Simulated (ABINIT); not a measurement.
# Calcium (Fm-3m): phonons and their coupling to the electrons, part 3 of 5

Aim: phonons of metallic Calcium (Fm-3m) and how strongly they couple to the electrons.

ABINIT 10.8.3; DFT LDA, scalar-relativistic, plane waves, PseudoDojo norm-conserving pseudopotentials.

So far. Step 3 (Relaxation): The volume changes by -12.7 % in this run and stands -12.7 % from the first cell. The relaxed cell has a = 5.342 Å (conventional setting).

## Step 7: Dispersion

anaddb transforms the dynamical matrices to force constants and back along the path; points of the mesh come back as solved, but for the sum rule and, in polar crystals, the LO-TO term at Γ; the rest is interpolation.

The input, anaddb.abi:

```
ddb_filepath "all_DDB"
output_file "anaddb.abo"
outdata_prefix "anaddb"
ifcflag 1
ngqpt 4 4 4
nqshft 1
q1shft 0.0 0.0 0.0
asr 1
chneut 0
dipdip 0
dipquad 0
quadquad 0
enunit 0
eivec 0
nph1l 62
qph1l 
    0.0 0.0 0.0 1.0
    0.05 0.0 0.05 1.0
    0.1 0.0 0.1 1.0
    0.15 0.0 0.15 1.0
    0.2 0.0 0.2 1.0
    0.25 0.0 0.25 1.0
    0.3 0.0 0.3 1.0
    0.35 0.0 0.35 1.0
    0.4 0.0 0.4 1.0
    0.45 0.0 0.45 1.0
    0.5 0.0 0.5 1.0
    0.5125 0.025 0.5125 1.0
    0.525 0.05 0.525 1.0
    0.5375 0.075 0.5375 1.0
    0.55 0.1 0.55 1.0
    0.5625 0.125 0.5625 1.0
    0.575 0.15 0.575 1.0
    0.5875 0.175 0.5875 1.0
    0.6 0.2 0.6 1.0
    0.6125 0.225 0.6125 1.0
    0.625 0.25 0.625 1.0
    0.375 0.375 0.75 1.0
    0.3375 0.3375 0.675 1.0
    0.3 0.3 0.6 1.0
    0.2625 0.2625 0.525 1.0
    0.225 0.225 0.45 1.0
    0.1875 0.1875 0.375 1.0
    0.15 0.15 0.3 1.0
    0.1125 0.1125 0.225 1.0
    0.075 0.075 0.15 1.0
    0.0375 0.0375 0.075 1.0
    0.0 0.0 0.0 1.0
    0.05 0.05 0.05 1.0
    0.1 0.1 0.1 1.0
    0.15 0.15 0.15 1.0
    0.2 0.2 0.2 1.0
    0.25 0.25 0.25 1.0
    0.3 0.3 0.3 1.0
    0.35 0.35 0.35 1.0
    0.4 0.4 0.4 1.0
    0.45 0.45 0.45 1.0
    0.5 0.5 0.5 1.0
    0.5 0.475 0.525 1.0
    0.5 0.45 0.55 1.0
    0.5 0.425 0.575 1.0
    0.5 0.4 0.6 1.0
    0.5 0.375 0.625 1.0
    0.5 0.35 0.65 1.0
    0.5 0.325 0.675 1.0
    0.5 0.3 0.7 1.0
    0.5 0.275 0.725 1.0
    0.5 0.25 0.75 1.0
    0.5 0.225 0.725 1.0
    0.5 0.2 0.7 1.0
    0.5 0.175 0.675 1.0
    0.5 0.15 0.65 1.0
    0.5 0.125 0.625 1.0
    0.5 0.1 0.6 1.0
    0.5 0.075 0.575 1.0
    0.5 0.05 0.55 1.0
    0.5 0.025 0.525 1.0
    0.5 0.0 0.5 1.0
```

The input, mrgddb.in:

```
all_DDB
merged
8
dfpt_gammao_DDB
dfpt_qo_DS1_DDB
dfpt_qo_DS2_DDB
dfpt_qo_DS3_DDB
dfpt_qo_DS4_DDB
dfpt_qo_DS5_DDB
dfpt_qo_DS6_DDB
dfpt_qo_DS7_DDB
```

On the command line:

```
$ mrgddb < mrgddb.in > mrgddb.log
$ OMP_NUM_THREADS=1 anaddb anaddb.abi > anaddb.log
```

Numbers of over 12 decimals in the logs are rounded to 6 here.

anaddb.abo, the main output file:

```text
[banners, grids, parts of the stress and lines that vanish by symmetry left out]
-outvars_anaddb: echo values of input variables ----------------------

 Flags :
[...]
Phonon wavevector (reduced coordinates) :  0.00000  0.00000  0.00000
 Phonon energies in Hartree :
[...]
Phonon frequencies in cm-1    :
-  0.000000E+00  0.000000E+00  0.000000E+00
[...]
Phonon wavevector (reduced coordinates) :  0.05000  0.00000  0.05000
 Phonon energies in Hartree :
[...]
Phonon frequencies in cm-1    :
-  2.079408E+01  2.079408E+01  2.358392E+01
[...]
Phonon wavevector (reduced coordinates) :  0.10000  0.00000  0.10000
 Phonon energies in Hartree :
[...]
Phonon frequencies in cm-1    :
-  4.098983E+01  4.098983E+01  4.727591E+01
[...]
Phonon wavevector (reduced coordinates) :  0.15000  0.00000  0.15000
 Phonon energies in Hartree :
[...]
Phonon frequencies in cm-1    :
-  6.011660E+01  6.011660E+01  7.103829E+01
[...]
Phonon wavevector (reduced coordinates) :  0.20000  0.00000  0.20000
 Phonon energies in Hartree :
[...]
Phonon frequencies in cm-1    :
-  7.783697E+01  7.783697E+01  9.453852E+01
  Phonon wavevector (reduced coordinates) :  0.25000  0.00000  0.25000
 Phonon energies in Hartree :
[...]
Phonon frequencies in cm-1    :
-  9.383332E+01  9.383332E+01  1.170604E+02
  Phonon wavevector (reduced coordinates) :  0.30000  0.00000  0.30000
 Phonon energies in Hartree :
[...]
Phonon frequencies in cm-1    :
-  1.077030E+02  1.077030E+02  1.375603E+02
  Phonon wavevector (reduced coordinates) :  0.35000  0.00000  0.35000
 Phonon energies in Hartree :
[...]
Phonon frequencies in cm-1    :
-  1.189780E+02  1.189780E+02  1.548718E+02
  Phonon wavevector (reduced coordinates) :  0.40000  0.00000  0.40000
 Phonon energies in Hartree :
[...]
Phonon frequencies in cm-1    :
-  1.272486E+02  1.272486E+02  1.679573E+02
  Phonon wavevector (reduced coordinates) :  0.45000  0.00000  0.45000
 Phonon energies in Hartree :
[...]
Phonon frequencies in cm-1    :
-  1.322676E+02  1.322676E+02  1.760776E+02
  Phonon wavevector (reduced coordinates) :  0.50000  0.00000  0.50000
 Phonon energies in Hartree :
[...]
Phonon frequencies in cm-1    :
-  1.339454E+02  1.339454E+02  1.788259E+02
  Phonon wavevector (reduced coordinates) :  0.51250  0.02500  0.51250
 Phonon energies in Hartree :
[...]
Phonon frequencies in cm-1    :
-  1.337695E+02  1.340446E+02  1.787147E+02
  Phonon wavevector (reduced coordinates) :  0.52500  0.05000  0.52500
 Phonon energies in Hartree :
[...]
Phonon frequencies in cm-1    :
-  1.332431E+02  1.343402E+02  1.783800E+02
  Phonon wavevector (reduced coordinates) :  0.53750  0.07500  0.53750
 Phonon energies in Hartree :
[...]
Phonon frequencies in cm-1    :
-  1.323695E+02  1.348256E+02  1.778188E+02
[...]
Phonon wavevector (reduced coordinates) :  0.50000  0.17500  0.67500
 Phonon energies in Hartree :
[...]
Phonon frequencies in cm-1    :
-  1.176636E+02  1.473755E+02  1.680157E+02
  Phonon wavevector (reduced coordinates) :  0.50000  0.15000  0.65000
 Phonon energies in Hartree :
[...]
Phonon frequencies in cm-1    :
-  1.207194E+02  1.441616E+02  1.708205E+02
  Phonon wavevector (reduced coordinates) :  0.50000  0.12500  0.62500
 Phonon energies in Hartree :
[...]
Phonon frequencies in cm-1    :
-  1.240004E+02  1.412581E+02  1.732456E+02
  Phonon wavevector (reduced coordinates) :  0.50000  0.10000  0.60000
 Phonon energies in Hartree :
[...]
Phonon frequencies in cm-1    :
-  1.271779E+02  1.387467E+02  1.752519E+02
  Phonon wavevector (reduced coordinates) :  0.50000  0.07500  0.57500
 Phonon energies in Hartree :
[...]
Phonon frequencies in cm-1    :
-  1.299617E+02  1.367020E+02  1.768179E+02
  Phonon wavevector (reduced coordinates) :  0.50000  0.05000  0.55000
 Phonon energies in Hartree :
[...]
Phonon frequencies in cm-1    :
-  1.321187E+02  1.351891E+02  1.779351E+02
  Phonon wavevector (reduced coordinates) :  0.50000  0.02500  0.52500
 Phonon energies in Hartree :
[...]
Phonon frequencies in cm-1    :
-  1.334803E+02  1.342592E+02  1.786035E+02
  Phonon wavevector (reduced coordinates) :  0.50000  0.00000  0.50000
 Phonon energies in Hartree :
[...]
Phonon frequencies in cm-1    :
-  1.339454E+02  1.339454E+02  1.788259E+02
-
```

Elapsed: 0.51 s, on 1 thread of Arm Neoverse V1, shared host.

Numbers from this step:

```yaml
lowest_frequency_on_the_path: 0 cm⁻¹
```

Anaddb. Phonon branches along the path, in cm⁻¹:

| point | branch 1 | branch 2 | branch 3 |
| --- | --- | --- | --- |
| Γ | 0 | 0 | 0 |
| halfway | 94 | 94 | 117 |
| X | 134 | 134 | 179 |
| halfway | 130 | 136 | 176 |
| U | 117 | 142 | 167 |
| jump to K | 117 | 142 | 167 |
| halfway | 53 | 102 | 128 |
| Γ | 0 | 0 | 0 |
| halfway | 55 | 55 | 122 |
| L | 79 | 79 | 164 |
| halfway | 97 | 125 | 162 |
| W | 113 | 158 | 158 |
| halfway | 124 | 141 | 173 |
| X | 134 | 134 | 179 |

The phonon branches as a text plot (rows in cm⁻¹):

```
    175 |           *****                                     ***
    168 |         **     **                                 **
    160 |                  *                   *************
    153 |        *                                         *
    145 |                 *****               *         *   **
    138 |       *     ****     *             *         *      ***
    130 |         ******     ** *                             ***
    123 |               **                  *         *      *
    115 |      * *        *    *                     *   ****
    108 |       *          *     *                      *
    101 |                       *          *        * **
     93 |    ***            *     **               * *
     86 |                        *                ***
     78 |    **              **           *    ****
     71 |   *                                 *
     63 |   *                  *  ***        *
     56 |                       *        *  *
     48 |  *                               *
     41 |  *                     *  *
     34 |                            *    *
     26 | *                       **    **
     19 | *                         **
     11 |                            *  *
      4 |*                            **
         Γ           X  U|K            Γ         L        W     X
```

All branches are real along the path.

## Step 8: Sums over the zone

Sums over the zone need many more wavevectors than were solved, so the interpolation is sampled on a dense mesh.

The input, anaddb.abi:

```
ddb_filepath "all_DDB"
output_file "anaddb.abo"
outdata_prefix "anaddb"
ifcflag 1
ngqpt 4 4 4
nqshft 1
q1shft 0.0 0.0 0.0
asr 1
chneut 0
dipdip 0
dipquad 0
quadquad 0
prtdos 2
ng2qpt 15 15 15
dosdeltae 4.5563e-06
ntemper 11
temperinc 100.0
tempermin 0.0
```

On the command line:

```
$ OMP_NUM_THREADS=1 anaddb anaddb.abi > anaddb.log
```

anaddb.abo, the main output file:

```text
[banners, grids, parts of the stress and lines that vanish by symmetry left out]
-outvars_anaddb: echo values of input variables ----------------------

 Flags :
     ifcflag         1
 Miscellaneous information :
         asr         1
      chneut         0
 Interatomic Force Constants Inputs :
      dipdip         0
     dipquad         0
    quadquad         0
      ifcana         0
      ifcout         0
 Description of grid 1 :
        brav         1
       ngqpt         4         4         4
      nqshft         1
      q1shft
                     0.00000000E+00  0.00000000E+00  0.00000000E+00
 Phonon DOS information :
   dosdeltae  4.55630000E-06
    dossmear  4.55633525E-06
 Description of grid 2 (Fourier interp. or BZ sampling):
      ng2qpt        15        15        15
      ngrids         4
      q2shft         0.00000000E+00  0.00000000E+00  0.00000000E+00

================================================================================

 read the DDB information and perform some checks

  ==== Info on the Cryst% object ====
 Real(R)+Recip(G) space primitive vectors, cartesian coordinates (Bohr,Bohr^-1):
 R(1)=  0.0000000  5.0473219  5.0473219  G(1)= -0.0990624  0.0990624  0.0990624
 R(2)=  5.0473219  0.0000000  5.0473219  G(2)=  0.0990624 -0.0990624  0.0990624
 R(3)=  5.0473219  5.0473219  0.0000000  G(3)=  0.0990624  0.0990624 -0.0990624
 Unit cell volume ucvol=  2.5716568E+02 bohr^3
 Angles (23,13,12)=  6.00000000E+01  6.00000000E+01  6.00000000E+01 degrees
 Time-reversal symmetry is present
 Reduced atomic positions [iatom, xred, symbol]:
    1)    0.0000000  0.0000000  0.0000000  Ca

 DDB file with 8 blocks has been read.

================================================================================

 Calculation of the interatomic forces

       Homogeneous q point set in the B.Z.
 Grid q points  :       64
  1)   0.00000000E+00  0.00000000E+00  0.00000000E+00
  2)   2.50000000E-01  0.00000000E+00  0.00000000E+00
  3)   5.00000000E-01  0.00000000E+00  0.00000000E+00
  4)  -2.50000000E-01  0.00000000E+00  0.00000000E+00
  5)   0.00000000E+00  2.50000000E-01  0.00000000E+00
  6)   2.50000000E-01  2.50000000E-01  0.00000000E+00
  7)   5.00000000E-01  2.50000000E-01  0.00000000E+00
  8)  -2.50000000E-01  2.50000000E-01  0.00000000E+00
  9)   0.00000000E+00  5.00000000E-01  0.00000000E+00
 10)   2.50000000E-01  5.00000000E-01  0.00000000E+00
 11)   5.00000000E-01  5.00000000E-01  0.00000000E+00
 12)  -2.50000000E-01  5.00000000E-01  0.00000000E+00
 13)   0.00000000E+00 -2.50000000E-01  0.00000000E+00
 14)   2.50000000E-01 -2.50000000E-01  0.00000000E+00
[...]
58)   2.50000000E-01  5.00000000E-01 -2.50000000E-01
 59)   5.00000000E-01  5.00000000E-01 -2.50000000E-01
 60)  -2.50000000E-01  5.00000000E-01 -2.50000000E-01
 61)   0.00000000E+00 -2.50000000E-01 -2.50000000E-01
 62)   2.50000000E-01 -2.50000000E-01 -2.50000000E-01
 63)   5.00000000E-01 -2.50000000E-01 -2.50000000E-01
 64)  -2.50000000E-01 -2.50000000E-01 -2.50000000E-01

 The interatomic forces have been obtained

================================================================================

 Calculation of phonon density of states

 Average speed of sound partial sums:     0.1419052167E-02 (at units)
-                                   =           3.1044 [km/s]

 Debye frequency from partial sums:     0.8697832059E-03 (Ha)
-                                 =     0.5722898575E+01 (THz)
-Debye temperature from partial sums:     0.2746558134E+03 (K)

 Average speed of sound:     0.1365138453E-02 (at units)
-                      =           2.9865 [km/s]

 Debye frequency from DOS:     0.8367377379E-03 (Ha)
-                        =     0.5505469839E+01 (THz)
-Debye temperature from DOS:     0.2642208799E+03 (K)

-
```

Elapsed: 0.57 s, on 1 thread.

Read from the output:

```
share of modes beyond 3i cm⁻¹ on the dense interpolated mesh : 0
zero-point energy per atom                                   : 21.91 meV
heat capacity at 300 K                                       : 24.24 J/(mol atoms K)
vibrational entropy at 300 K                                 : 40.82 J/(mol atoms K)
```

The phonon density of states has structure finer than the step of the table below, so its rows give means over 5 cm⁻¹, whole bins alone (the curve runs from -30 to 209 cm⁻¹). Peaks (cm⁻¹: height): 113.0: 0.0330, 162.0: 0.0757.

Tetrahedra. The phonon density of states by wavenumber; means over each step:

| wavenumber (cm⁻¹) | phonon density of states (1/cm⁻¹/cell) |
| --- | --- |
| 0 | 5.0e-7 |
| 5 | 2.6e-5 |
| 10 | 1.0e-4 |
| 15 | 3.6e-4 |
| 20 | 7.8e-4 |
| 25 | 0.00125 |
| 30 | 0.00215 |
| 35 | 0.00279 |
| 40 | 0.00359 |
| 45 | 0.00461 |
| 50 | 0.00544 |
| 55 | 0.00684 |
| 60 | 0.00836 |
| 65 | 0.0101 |
| 70 | 0.0122 |
| 75 | 0.0154 |
| 80 | 0.0207 |
| 85 | 0.0245 |
| 90 | 0.0257 |
| 95 | 0.0273 |
| 100 | 0.0289 |
| 105 | 0.0308 |
| 110 | 0.0325 |
| 115 | 0.0299 |
| 120 | 0.0263 |
| 125 | 0.0253 |
| 130 | 0.0250 |
| 135 | 0.0272 |
| 140 | 0.0276 |
| 145 | 0.0252 |
| 150 | 0.0234 |
| 155 | 0.0271 |
| 160 | 0.0551 |
| 165 | 0.0252 |
| 170 | 0.0114 |
| 175 | 0.00550 |
| 180 | 1.6e-4 |
| 185 | 0 |

Harmonic thermodynamic functions per atom, summed over the density of states scaled to three modes an atom; melting is ignored. Thermodynamic functions:

| T (K) | F_vib (meV/atom) | S (J/mol-atom/K) | C_V (J/mol-atom/K) |
| --- | --- | --- | --- |
| 0 | 21.91 | 0 | 0 |
| 50 | 21.13 | 5.227 | 10.84 |
| 100 | 15.57 | 16.01 | 19.55 |
| 200 | -9.54 | 31.14 | 23.4 |
| 300 | -47.14 | 40.82 | 24.24 |
| 400 | -93.25 | 47.84 | 24.54 |
| 500 | -145.8 | 53.33 | 24.69 |
| 600 | -203.5 | 57.84 | 24.77 |
| 700 | -265.4 | 61.66 | 24.81 |
| 800 | -331.1 | 64.98 | 24.84 |
| 900 | -400 | 67.91 | 24.86 |
| 1000 | -471.8 | 70.53 | 24.88 |

At 300 K the heat capacity has reached 97 % of the Dulong-Petit value.

## Step 9: Levels on a dense mesh

The coupling is a sum over pairs of states at the Fermi level and needs a much denser mesh than the density does.

The input, nscf.abi:

```
# bands on a dense mesh
iscf -2
getden_filepath "gso_DEN"
tolwfr 1.0d-16
nbdbuf 2
prtwf 1

# basis, mesh and filling
ecut 30.0
ngkpt 16 16 16
nshiftk 1
shiftk 0.0 0.0 0.0
istwfk *1
occopt 7
tsmear 0.01
nband 11
nstep 100
diemac 1000000.0
prtebands 0
prtgsr 0

# cell and atoms
acell 7.137991092 7.137991092 7.137991092
rprim 
    0.0 0.7071067812 0.7071067812
    0.7071067812 0.0 0.7071067812
    0.7071067812 0.7071067812 0.0
ntypat 1
znucl 20
natom 1
typat 1
xred 
    0.0 0.0 0.0
pp_dirpath "./pseudo"
pseudos "Ca.upf"
```

On the command line:

```
$ OMP_NUM_THREADS=1 mpirun -n 4 abinit nscf.abi > nscf.log
```

nscf.abo, the main output file:

```text
[banners, grids, parts of the stress and lines that vanish by symmetry left out]
- input  file    -> nscf.abi
- output file    -> nscf.abo
- root for input  files -> nscfi
[...]
Symmetries : space group Fm -3 m (#225); Bravais cF (face-center cubic)
[...]
mpw =        2044          nfft =       46656          nkpt =         145
[...]
== DATASET  1 ==================================================================
[...]
cutoff_energies: {ecut:  30.0, pawecutdg:  -1.0, }
[...]
-outvars: echo values of variables after computation
            acell      7.1379910920E+00  7.1379910920E+00  7.1379910920E+00 Bohr
================================================================================
```

Run time: 26 s. Hardware: 4 MPI ranks.

(Part 3 of 5 ends here.)

[Host names and launcher messages were left out of these logs when they were recorded.]

[Logs are printed without paths, hosts, clocks, repeated set-up lines and the standing remarks that a program may print on its own settings, such as how far it seeks lower states.]

[Hosts, paths, dates, database ids (printed as entryN), source tags and the programs' standing remarks are cut or masked in the printed files.]
